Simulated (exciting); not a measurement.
## Core excitons at the Ag L₃ edge of AgI

Wanted: the near-edge spectrum and the bound core excitons at the Ag L₃ edge of AgI.

Calculated with exciting sodium; X-ray absorption, core-level Bethe-Salpeter equation, exchange and statically screened direct term, Tamm-Dancoff, all-electron LAPW+lo LDA.

**1. The structure**

It takes space group Fm-3m (No. 225, cubic). The conventional cell has a = 6.067 Å, b = 6.067 Å, c = 6.067 Å, α = 90.00°, β = 90.00°, γ = 90.00°. Nearest to I lie 6 Ag at 3.03 Å. Nearest to Ag lie 6 I at 3.03 Å. Farther neighbours and most contacts between anions are not listed.

Structure file:

```cif
data_structure
_symmetry_space_group_name_H-M 'P 1'
_symmetry_Int_Tables_number 1
_cell_length_a 4.2900
_cell_length_b 4.2900
_cell_length_c 4.2900
_cell_angle_alpha 60.000
_cell_angle_beta 60.000
_cell_angle_gamma 60.000
_cell_volume 55.83
loop_
_atom_site_label
_atom_site_type_symbol
_atom_site_fract_x
_atom_site_fract_y
_atom_site_fract_z
_atom_site_occupancy
I1 I 0.50000 0.50000 0.50000 1
Ag2 Ag 0.00000 0.00000 0.00000 1
```

Differences between curves are given as r.m.s. difference over r.m.s. height.

**2. Ground state**

The species files are the program's own, with muffin-tin radii set in the input.

input.xml reads:

```
<input>
  <title>AgI</title>
  <structure speciespath="." autormt="false" epslat="1.0e-5">
    <crystal>
      <basevect>0.0000000000 5.7324841980 5.7324841980</basevect>
      <basevect>5.7324841980 0.0000000000 5.7324841980</basevect>
      <basevect>5.7324841980 5.7324841980 0.0000000000</basevect>
    </crystal>
    <species speciesfile="I.xml" rmt="2.300">
      <atom coord="0.5000000000 0.5000000000 0.5000000000"/>
    </species>
    <species speciesfile="Ag.xml" rmt="2.300">
      <atom coord="0.0000000000 0.0000000000 0.0000000000"/>
    </species>
  </structure>
  <groundstate do="fromscratch" xctype="LDA_PW" ngridk="4 4 4" rgkmax="7" gmaxvr="14" nempty="8" swidth="0.001" maxscl="100" epsengy="1e-5"/>
</input>
```

Started as:

```sh
$ OMP_NUM_THREADS=1 mpirun -n 2 exciting
```

What it wrote:

```text
EXCITING SODIUM started
********************************************************************************
* Ground-state run starting from atomic densities                              *
********************************************************************************
+ Starting initialization                                                      +
 Lattice vectors (cartesian) :
      0.0000000000      5.7324841980      5.7324841980
      5.7324841980      0.0000000000      5.7324841980
      5.7324841980      5.7324841980      0.0000000000
 Reciprocal lattice vectors (cartesian) :
     -0.5480333735      0.5480333735      0.5480333735
      0.5480333735     -0.5480333735      0.5480333735
      0.5480333735      0.5480333735     -0.5480333735
 Unit cell volume                           :     376.7546267450
 Brillouin zone volume                      :       0.6583866417
 Species :    1 (I)
     parameters loaded from                 :    I.xml
     name                                   :    iodine
     nuclear charge                         :     -53.00000000
     electronic charge                      :      53.00000000
     atomic mass                            :  231332.69700000
     muffin-tin radius                      :       2.30000000
     # of radial points in muffin-tin       :     400
     atomic positions (lattice) :
       1 :   0.00000000  0.00000000  0.00000000
 Species :    2 (Ag)
     parameters loaded from                 :    Ag.xml
     name                                   :    silver
     nuclear charge                         :     -47.00000000
     electronic charge                      :      47.00000000
     atomic mass                            :  196631.69970000
     muffin-tin radius                      :       2.30000000
     # of radial points in muffin-tin       :     400
     atomic positions (lattice) :
       1 :   0.50000000  0.50000000  0.50000000
 Total number of atoms per unit cell        :       2
 Spin treatment                             :    spin-unpolarised
 Number of Bravais lattice symmetries       :      48
 Number of crystal symmetries               :      48
 k-point grid                               :       4    4    4
 Total number of k-points                   :       8
 k-point set is reduced with crystal symmetries
 R^MT_min * |G+k|_max (rgkmax)              :       7.00000000
 Species with R^MT_min                      :       1 (I)
 Maximum |G+k| for APW functions            :       3.04347826
 Maximum |G| for potential and density      :      14.00000000
 G-vector grid sizes                        :      40    40    40
 Total number of G-vectors                  :   17477
 Maximum angular momentum used for
     APW functions                          :       8
     computing H and O matrix elements      :       8
     potential and density                  :       8
     inner part of muffin-tin               :       2
 Total nuclear charge                       :    -100.00000000
 Total electronic charge                    :     100.00000000
 Total core charge                          :      64.00000000
 Total valence charge                       :      36.00000000
 Number of empty states                     :       8
 Total number of valence states             :      27
 Maximum Hamiltonian size                   :     217
 Maximum number of plane-waves              :     190
 Total number of local-orbitals             :      27
 Exchange-correlation type                  :       3
     Perdew-Wang, Phys. Rev. B 45, 13244 (1992)
 Smearing scheme                            :    Gaussian
 Smearing width                             :       0.00100000
 Using multisecant Broyden potential mixing
+ Ending initialization                                                        +
********************************************************************************
* Groundstate module started                                                   *
********************************************************************************
 Output level for this task is set to normal
+ Self-consistent loop started                                                 +
 Density and potential initialised from atomic data
+ SCF iteration number :    1                                                  +
 Total energy                               :    -12418.39300180
 _______________________________________________________________
 Fermi energy                               :         0.19039944
 Kinetic energy                             :     13098.83850879
 Coulomb energy                             :    -25197.00148403
 Exchange energy                            :      -310.65981627
 Correlation energy                         :        -9.57021029
 DOS at Fermi energy (states/Ha/cell)       :         0.00000000
 Electron charges :
     core                                   :        64.00000000
     core leakage                           :         0.00120634
     valence                                :        36.00000000
     interstitial                           :         4.97788794
     charge in muffin-tin spheres :
                  atom     1     I          :        49.97863827
                  atom     2    Ag          :        45.04347378
     total charge in muffin-tins            :        95.02211206
     total charge                           :       100.00000000
 Estimated fundamental gap                  :         0.01112336
        valence-band maximum at    3      0.5000  0.0000  0.0000
     conduction-band minimum at    7      0.5000  0.5000  0.0000
[... further iterations ...]
| Convergence targets achieved. Performing final SCF iteration                 +
 Total energy                               :    -12425.72395289
 _______________________________________________________________
 Fermi energy                               :         0.16541727
 Kinetic energy                             :     13093.89344084
 Coulomb energy                             :    -25199.23686456
 Exchange energy                            :      -310.80610522
 Correlation energy                         :        -9.57442395
 DOS at Fermi energy (states/Ha/cell)       :         0.00000000
 Electron charges :
     core                                   :        64.00000000
     core leakage                           :         0.00119974
     valence                                :        36.00000000
     interstitial                           :         4.90406600
     charge in muffin-tin spheres :
                  atom     1     I          :        49.93091561
                  atom     2    Ag          :        45.16501839
     total charge in muffin-tins            :        95.09593400
     total charge                           :       100.00000000
 Estimated fundamental gap                  :         0.01258827
        valence-band maximum at    3      0.5000  0.0000  0.0000
     conduction-band minimum at    7      0.5000  0.5000  0.0000
+ Self-consistent loop stopped                                                 +
 STATE.OUT is written
********************************************************************************
* Groundstate module stopped                                                   *
********************************************************************************
 Total time spent (seconds)                 :        16.47
- CAUTION! Warnings have been written in file WARNING.OUT !                    -
| EXCITING SODIUM stopped                                                      =
```

Wall time 18 s (2 MPI ranks of Arm Neoverse V1, shared host).

The warnings file holds hints only, no warning.

The mesh shows a gap of 0.34 eV. Core levels (Dirac, from the valence top):

```tsv
atom	level	energy (eV)
Ag	2s1/2	-3718.6
Ag	2p1/2	-3457.5
Ag	2p3/2	-3282.4
Ag	3s1/2	-677.7
Ag	3p1/2	-573.8
Ag	3p3/2	-542.8
Ag	3d3/2	-358.0
Ag	3d5/2	-351.8
```

**3. A richer basis for the empty states**

Each species file gets more local orbitals, built from u and its energy derivative at 0.15 Ha and u at 0.9 Ha.

input.xml is that of step 2.

SPECIES.xml, added lines reads:

```
<lo l="L">  <!-- L = 0, 1, 2 -->
  <wf matchingOrder="0" trialEnergy="0.1500" searchE="false"/>
  <wf matchingOrder="1" trialEnergy="0.1500" searchE="false"/>
  <wf matchingOrder="0" trialEnergy="0.9000" searchE="false"/>
</lo>
```

Started as:

```sh
$ OMP_NUM_THREADS=1 mpirun -n 2 exciting
```

What it wrote:

```text
EXCITING SODIUM started
********************************************************************************
* Ground-state run starting from atomic densities                              *
********************************************************************************
+ Starting initialization                                                      +
[... lattice and species ...]
 Spin treatment                             :    spin-unpolarised
 Number of Bravais lattice symmetries       :      48
[...]
+ Self-consistent loop stopped                                                 +
 STATE.OUT is written
********************************************************************************
* Groundstate module stopped                                                   *
********************************************************************************
 Total time spent (seconds)                 :        17.69
- CAUTION! Warnings have been written in file WARNING.OUT !                    -
| EXCITING SODIUM stopped                                                      =
[key lines of the parts left out:]
Total energy                               :    -12425.72430104
Fermi energy                               :         0.16570061
```

Wall time 20 s (2 MPI ranks).

Against the first ground state the total energy moves by -5 meV an atom and the gap by -0.01 eV.

(Continued in part 2 of 3.)

[Banner, clock and machine lines of the logs are left out without a mark of their own.]

[Logs are printed without paths, hosts, clocks, repeated set-up lines and the standing remarks that a program may print on its own settings, such as how far it seeks lower states.]

[Hosts, paths, dates, database ids (printed as entryN), source tags and the programs' standing remarks are cut or masked in the printed files.]
